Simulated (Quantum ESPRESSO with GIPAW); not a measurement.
# 29Si and 17O NMR of HfSiO4 (Hafnon), calculated, part 2 of 2

Wanted: NMR shieldings for each site of HfSiO4 (Hafnon).

Quantum ESPRESSO with GIPAW; PBEsol.

So far. Step 2 (Ground state): It converged in 38 cycles to an estimated accuracy of 1e-11 Ry, on 13 irreducible k-points.

### Step 3. Magnetic response

Level of this step: DFT, PBEsol, plane-wave PAW (pslibrary 1.0.0 recipes), scalar-relativistic, GIPAW shieldings (Quantum ESPRESSO with GIPAW).

The job finds the current that a weak uniform field induces (applied as a long wave, q_gipaw) and the field that this current makes at each nucleus. On atoms with p or d valence electrons much of the paramagnetic part arises close to the nucleus, where the PAW partial waves rebuild the true states. pawproj makes the reconstruction use the PAW data sets' own projectors.

nmr.in reads:

```
&inputgipaw
  job = 'nmr'
  prefix = 'x'
  tmp_dir = './tmp/'
  restart_mode = 'from_scratch'
  verbosity = 'low'
  q_gipaw = 0.01
  spline_ps = .true.
  conv_threshold = 1.0d-11
  use_nmr_macroscopic_shape = .false.
  pawproj(1) = .true.
  pawproj(2) = .true.
  pawproj(3) = .true.
/
```

Run with:

```console
> mpirun -np 8 gipaw.x -in nmr.in > nmr.out
```

The program printed:

```text
[banner, memory and clock lines left out]
[a note of our patched build left out]

     Parallelizing q-star over 1 images

     IMPORTANT: XC functional enforced from input :
     Exchange-correlation= PBESOL
                           (   1   4  10   8   0   0   0)
     Any further DFT definition will be discarded
     Please, verify this is what you really want

     Check: negative core charge=   -0.000001
[...]
projs nearly linearly dependent: l=0  n1,n2= 1, 2  s=  0.99147125
[...]
alpha_pv=    120.5371 eV

     spline_ps is .false., expect some extrapolation errors

     q-space interpolation up to    66.00 Rydberg

     GIPAW job: nmr
     NMR macroscopic correction: no
[...]
Computing the magnetic susceptibility     isolve=0    ethr=  0.1000E-10
     Starting from scratch
     k-point #    1 of    13      pool #  1    cpu time:       1.0
[...]
End of magnetic susceptibility calculation

     f-sum rule (1st term):
           -80.3348         -0.0000         -0.0000
            -0.0000        -80.3348         -0.0000
            -0.0000         -0.0000        -80.3670

     f-sum rule (2nd term):
            -1.6161          0.0000          0.0000
             0.0000         -1.6161         -0.0000
             0.0000          0.0000         -1.5835

     f-sum rule (should be   -81.9482):
           -81.9508         -0.0000         -0.0000
            -0.0000        -81.9508         -0.0000
            -0.0000         -0.0000        -81.9504

[... susceptibilities left out ...]
     Contributions to the NMR chemical shifts: -------------------------------

     Macroscopic shape contribution in ppm:                    0.00
             0.0000          0.0000          0.0000
             0.0000          0.0000          0.0000
             0.0000          0.0000          0.0000

     Core contribution in ppm:

     Atom  1  Hf  pos: (  0.000000  0.000000  0.000000)  core sigma:        8991.76
     Atom  2  Hf  pos: (  0.000000  0.595155  0.269991)  core sigma:        8991.76
     Atom  3  Si  pos: (  0.000000  0.000000  0.539982)  core sigma:         836.91
     Atom  4  Si  pos: (  0.595155 -0.000000  0.269991)  core sigma:         836.91
     Atom  5  O   pos: (  0.374429  0.595155  0.197687)  core sigma:         270.50
     Atom  6  O   pos: (  0.595155 -0.220727  0.467678)  core sigma:         270.50
     Atom  7  O   pos: (  0.220727 -0.000000  0.737669)  core sigma:         270.50
     Atom  8  O   pos: (  0.595155  0.220727  0.467678)  core sigma:         270.50
     Atom  9  O   pos: (  0.374429  0.000000  0.072304)  core sigma:         270.50
     Atom 10  O   pos: ( -0.000000  0.220727  0.342295)  core sigma:         270.50
     Atom 11  O   pos: (  0.815882 -0.000000  0.072304)  core sigma:         270.50
     Atom 12  O   pos: (  0.595155  0.374429 -0.197687)  core sigma:         270.50

     Bare contribution in ppm:

     Atom  1  Hf  pos: (  0.000000  0.000000  0.000000)  bare sigma:          41.90
[...]
Atom  2  Hf  pos: (  0.000000  0.595155  0.269991)  bare sigma:          41.90
[...]
Atom  3  Si  pos: (  0.000000  0.000000  0.539982)  bare sigma:         -29.23
[...]
Atom  4  Si  pos: (  0.595155 -0.000000  0.269991)  bare sigma:         -29.23
[...]
Atom  5  O   pos: (  0.374429  0.595155  0.197687)  bare sigma:          18.74
[...]
Atom  6  O   pos: (  0.595155 -0.220727  0.467678)  bare sigma:          18.74
[...]
Atom  7  O   pos: (  0.220727 -0.000000  0.737669)  bare sigma:          18.74
[...]
Atom  8  O   pos: (  0.595155  0.220727  0.467678)  bare sigma:          18.74
[...]
Atom  9  O   pos: (  0.374429  0.000000  0.072304)  bare sigma:          18.74
[...]
Atom 10  O   pos: ( -0.000000  0.220727  0.342295)  bare sigma:          18.74
[...]
Atom 11  O   pos: (  0.815882 -0.000000  0.072304)  bare sigma:          18.74
[...]
Atom 12  O   pos: (  0.595155  0.374429 -0.197687)  bare sigma:          18.74
[...]
Diamagnetic contribution in ppm:

     Atom  1  Hf  pos: (  0.000000  0.000000  0.000000)  dia sigma:         -46.94
[...]
Atom  2  Hf  pos: (  0.000000  0.595155  0.269991)  dia sigma:         -46.94
[...]
Atom  3  Si  pos: (  0.000000  0.000000  0.539982)  dia sigma:           1.88
[...]
Atom  4  Si  pos: (  0.595155 -0.000000  0.269991)  dia sigma:           1.88
[...]
Atom  5  O   pos: (  0.374429  0.595155  0.197687)  dia sigma:          18.03
[...]
Atom  6  O   pos: (  0.595155 -0.220727  0.467678)  dia sigma:          18.03
[...]
Atom  7  O   pos: (  0.220727 -0.000000  0.737669)  dia sigma:          18.03
[...]
Atom  8  O   pos: (  0.595155  0.220727  0.467678)  dia sigma:          18.03
[...]
Atom  9  O   pos: (  0.374429  0.000000  0.072304)  dia sigma:          18.03
[...]
Atom 11  O   pos: (  0.815882 -0.000000  0.072304)  dia sigma:          18.03
[...]
Atom 12  O   pos: (  0.595155  0.374429 -0.197687)  dia sigma:          18.03
[...]
Paramagnetic contribution in ppm:

     Atom  1  Hf  pos: (  0.000000  0.000000  0.000000)  para sigma:       -6536.79
[...]
Atom  2  Hf  pos: (  0.000000  0.595155  0.269991)  para sigma:       -6536.79
[...]
Atom  3  Si  pos: (  0.000000  0.000000  0.539982)  para sigma:        -407.76
[...]
Atom  4  Si  pos: (  0.595155 -0.000000  0.269991)  para sigma:        -407.76
[...]
Atom  5  O   pos: (  0.374429  0.595155  0.197687)  para sigma:         -23.39
[...]
Atom  6  O   pos: (  0.595155 -0.220727  0.467678)  para sigma:         -23.39
[...]
Atom  7  O   pos: (  0.220727 -0.000000  0.737669)  para sigma:         -23.39
[...]
Atom  8  O   pos: (  0.595155  0.220727  0.467678)  para sigma:         -23.39
[...]
Atom  9  O   pos: (  0.374429  0.000000  0.072304)  para sigma:         -23.39
[...]
Atom 10  O   pos: ( -0.000000  0.220727  0.342295)  para sigma:         -23.39
[...]
Atom 11  O   pos: (  0.815882 -0.000000  0.072304)  para sigma:         -23.39
[...]
Atom 12  O   pos: (  0.595155  0.374429 -0.197687)  para sigma:         -23.39
[...]
Paramagnetic US occ-occ contribution in ppm:

     Atom  1  Hf  pos: (  0.000000  0.000000  0.000000)  para_oo sigma:         -19.96
[...]
Atom  2  Hf  pos: (  0.000000  0.595155  0.269991)  para_oo sigma:         -19.96
[...]
Atom  3  Si  pos: (  0.000000  0.000000  0.539982)  para_oo sigma:          -3.09
[...]
Atom  4  Si  pos: (  0.595155 -0.000000  0.269991)  para_oo sigma:          -3.09
[...]
Atom  5  O   pos: (  0.374429  0.595155  0.197687)  para_oo sigma:          -1.11
[...]
Atom  6  O   pos: (  0.595155 -0.220727  0.467678)  para_oo sigma:          -1.11
[...]
Atom  7  O   pos: (  0.220727 -0.000000  0.737669)  para_oo sigma:          -1.11
[...]
Atom  8  O   pos: (  0.595155  0.220727  0.467678)  para_oo sigma:          -1.11
[...]
Atom  9  O   pos: (  0.374429  0.000000  0.072304)  para_oo sigma:          -1.11
[...]
Atom 10  O   pos: ( -0.000000  0.220727  0.342295)  para_oo sigma:          -1.11
[...]
Atom 11  O   pos: (  0.815882 -0.000000  0.072304)  para_oo sigma:          -1.11
[...]
Atom 12  O   pos: (  0.595155  0.374429 -0.197687)  para_oo sigma:          -1.11
[...]
Paramagnetic US L_R Q_R contribution in ppm:

     Atom  1  Hf  pos: (  0.000000  0.000000  0.000000)  para_lq sigma:        2852.35
[...]
Atom  2  Hf  pos: (  0.000000  0.595155  0.269991)  para_lq sigma:        2852.35
[...]
Atom  3  Si  pos: (  0.000000  0.000000  0.539982)  para_lq sigma:           0.21
[...]
Atom  4  Si  pos: (  0.595155 -0.000000  0.269991)  para_lq sigma:           0.21
[...]
Atom  5  O   pos: (  0.374429  0.595155  0.197687)  para_lq sigma:        -204.84
[...]
Atom  6  O   pos: (  0.595155 -0.220727  0.467678)  para_lq sigma:        -204.84
[...]
Atom  7  O   pos: (  0.220727 -0.000000  0.737669)  para_lq sigma:        -204.84
[...]
Atom  8  O   pos: (  0.595155  0.220727  0.467678)  para_lq sigma:        -204.84
[...]
Atom  9  O   pos: (  0.374429  0.000000  0.072304)  para_lq sigma:        -204.84
[...]
Atom 10  O   pos: ( -0.000000  0.220727  0.342295)  para_lq sigma:        -204.84
[...]
Atom 11  O   pos: (  0.815882 -0.000000  0.072304)  para_lq sigma:        -204.84
[...]
Atom 12  O   pos: (  0.595155  0.374429 -0.197687)  para_lq sigma:        -204.84
[...]
Total NMR chemical shifts in ppm: ---------------------------------------
     (adopting the Simpson convention for anisotropy and asymmetry)-----------

     Atom  1  Hf  pos: (  0.000000  0.000000  0.000000)  Total sigma:        5282.32
          5483.5186         -0.0000          0.0000
             0.0000       5483.5186          0.0000
             0.0000          0.0000       4879.9279

     Hf      1    anisotropy:   -603.59    eta:    0.0000
[...]
Atom  2  Hf  pos: (  0.000000  0.595155  0.269991)  Total sigma:        5282.32
[... its tensor is left out ...]
     Atom  3  Si  pos: (  0.000000  0.000000  0.539982)  Total sigma:         398.93
           395.1996          0.0000          0.0000
             0.0000        395.1996          0.0000
             0.0000          0.0000        406.3842

     Si      3    anisotropy:     11.18    eta:    0.0000
[...]
Atom  4  Si  pos: (  0.595155 -0.000000  0.269991)  Total sigma:         398.93
[... its tensor is left out ...]
     Atom  5  O   pos: (  0.374429  0.595155  0.197687)  Total sigma:          77.92
            97.7908          0.0000        -12.3441
            -0.0000        110.4841          0.0000
             7.0852         -0.0000         25.4821

     O       5    anisotropy:    -78.80    eta:    0.2398
[...]
Atom  6  O   pos: (  0.595155 -0.220727  0.467678)  Total sigma:          77.92
[... its tensor is left out ...]
     Atom  7  O   pos: (  0.220727 -0.000000  0.737669)  Total sigma:          77.92
[... its tensor is left out ...]
     Atom  8  O   pos: (  0.595155  0.220727  0.467678)  Total sigma:          77.92
[... its tensor is left out ...]
     Atom  9  O   pos: (  0.374429  0.000000  0.072304)  Total sigma:          77.92
[... its tensor is left out ...]
     Atom 10  O   pos: ( -0.000000  0.220727  0.342295)  Total sigma:          77.92
[... its tensor is left out ...]
     Atom 11  O   pos: (  0.815882 -0.000000  0.072304)  Total sigma:          77.92
[... its tensor is left out ...]
     Atom 12  O   pos: (  0.595155  0.374429 -0.197687)  Total sigma:          77.92
[... its tensor is left out ...]
```

Wall time 12 min (8 MPI ranks of Arm Neoverse V2, shared host); peak memory 0.88 GiB; 87 min of CPU time.

The f-sum rule is met to 0.0026 of 81.9 (0.003 %). Converged shieldings require that this miss be small, but a small miss does not prove them.

From the symmetric part of each tensor, with principal values σ11 ≤ σ22 ≤ σ33: σ_iso is their mean, the span is σ33 − σ11 and the skew 3(σ_iso − σ22)/span. (gipaw.x prints an anisotropy in another convention.)

| site | atom no. | atoms in cell | σ_iso (ppm) | span (ppm) | skew |
| --- | --- | --- | --- | --- | --- |
| Hf | 1 | 2 | 5282 | 604 | -1.00 |
| Si | 3 | 2 | 398.9 | 11.2 | 1.00 |
| O | 5 | 8 | 77.9 | 85.1 | -0.70 |

The macroscopic shape term is switched off. For a spherical sample the valence susceptibility of this run would add about 8 ppm to every site, a rough estimate, since the susceptibility converges slowly and lacks part of the PAW terms. Differences within the crystal don't depend on it, but shieldings of different compounds can't be compared to better than a few ppm without it.

An axis of order three or more runs through Hf and Si, so two principal values coincide and the skew is ±1. In this run the largest span among the lighter atoms is that of O (site symmetry m), with principal values 25.4, 97.9 and 110.5 ppm.

17O and 177Hf also have a quadrupolar coupling here. It is not given: on PAW files the efg job of this gipaw.x leaves out the augmentation charge of neighbouring atoms and can miss by tens of per cent.

### Step 4. Sites, surroundings and shifts

Spectra are read against a reference compound, and shifts rise as shieldings fall. A slope other than one corrects for the functional's tendency to overstate or understate differences of shielding.

Reference lines, from the same functional and files: 29Si: δ = (321.8 − σ) / 0.962, zero at TMS, fitted to 5 measured values, from Li2Si2O5, LiAlSi2O6 and SiO2, with a scatter of 0.81 ppm r.m.s., on σ without the shape term. Kinds of site that fitted badly were split off after the misses were seen, so the scatter is that of the points kept.

Covalently bonded atoms count as neighbours within 1.18 times the sum of their radii. Otherwise a cation's neighbours lie within 1.2 times its shortest bond (1.3 for large cations, each anion's radius taken off where they differ), and an anion's are the cations that count it.

| site | atom no. | atoms in cell | surroundings | bonds (Å) | δ_iso (ppm) |
| --- | --- | --- | --- | --- | --- |
| Hf | 1 | 2 | HfO8 | 2.11 to 2.25 | - |
| Si | 3 | 2 | SiO4, Q0 | 1.636 | -80.1 |
| O | 5 | 8 | non-bridging on Si; 3 neighbours | 1.64 to 2.25 | - |

Simulated spectrum: 29Si static powder, 7.05 T (59.7 MHz), lines broadened by 0.8 ppm; rigid lattice, with dipolar and J couplings left out.

δ (ppm), intensity and a bar:
```
    -72.6       0.00 
    -73.2       0.00 
    -73.8       0.01 
    -74.4       0.01 
    -74.9       0.02 #
    -75.5       0.07 ##
    -76.1       0.60 ##################
    -76.5       1.00 ##############################
    -76.6       0.98 #############################
    -77.2       0.66 ####################
    -77.8       0.51 ###############
    -78.3       0.43 #############
    -78.9       0.38 ###########
    -79.5       0.34 ##########
    -80.1       0.32 ##########
    -80.6       0.30 #########
    -81.2       0.28 ########
    -81.8       0.26 ########
    -82.4       0.25 #######
    -83.0       0.24 #######
    -83.5       0.23 #######
    -84.1       0.22 #######
    -84.7       0.21 ######
    -85.3       0.20 ######
    -85.8       0.20 ######
    -86.4       0.19 ######
    -87.0       0.18 #####
    -87.6       0.15 ####
    -88.1       0.05 #
    -88.7       0.01 
    -89.3       0.00 
    -89.8       0.00 
    -90.4       0.00 
    -91.0       0.00 
    -91.5       0.00
```

Most prominent maxima (ppm: height): -76.5: 1.00.

### Step 5. Outcome

```
29Si shift                         : -80.1 ppm
17O shielding without shape term   : 77.9 ppm
177Hf shielding without shape term : 5282 ppm
```

29Si has one site (SiO4, Q0), with isotropic shift -80.1 ppm. No sound run at another cutoff or mesh is at hand, so convergence rests on the f-sum rule and on experience with these files. Spin-orbit coupling is missing, which matters for Hf and for the light atoms bound to such centres. The scalar-relativistic files are used with non-relativistic response operators, which weighs most on the heavy atoms' own shieldings. This build of gipaw.x prints that it is not audited and that its numbers are no references by themselves. It also reports spline_ps as false although the input sets it; why was not traced. pw.x warned of eigenvalues not converged in some cycles of 3 ground-state runs, which then met the threshold.

[Banner, clock, file and message-heading lines were taken out of the pw.x and gipaw.x logs.]

[Logs are printed without paths, hosts, clocks, repeated set-up lines and the standing remarks that a program may print on its own settings, such as how far it seeks lower states.]

[Hosts, paths, dates, database ids (printed as entryN), source tags and the programs' standing remarks are cut or masked in the printed files.]

[Where no reference line passes its bar on scatter, no shift is given, so a measured shift of this compound may stand uncompared.]

[This study's Quantum ESPRESSO runs used a patched development version (8.0dev).]
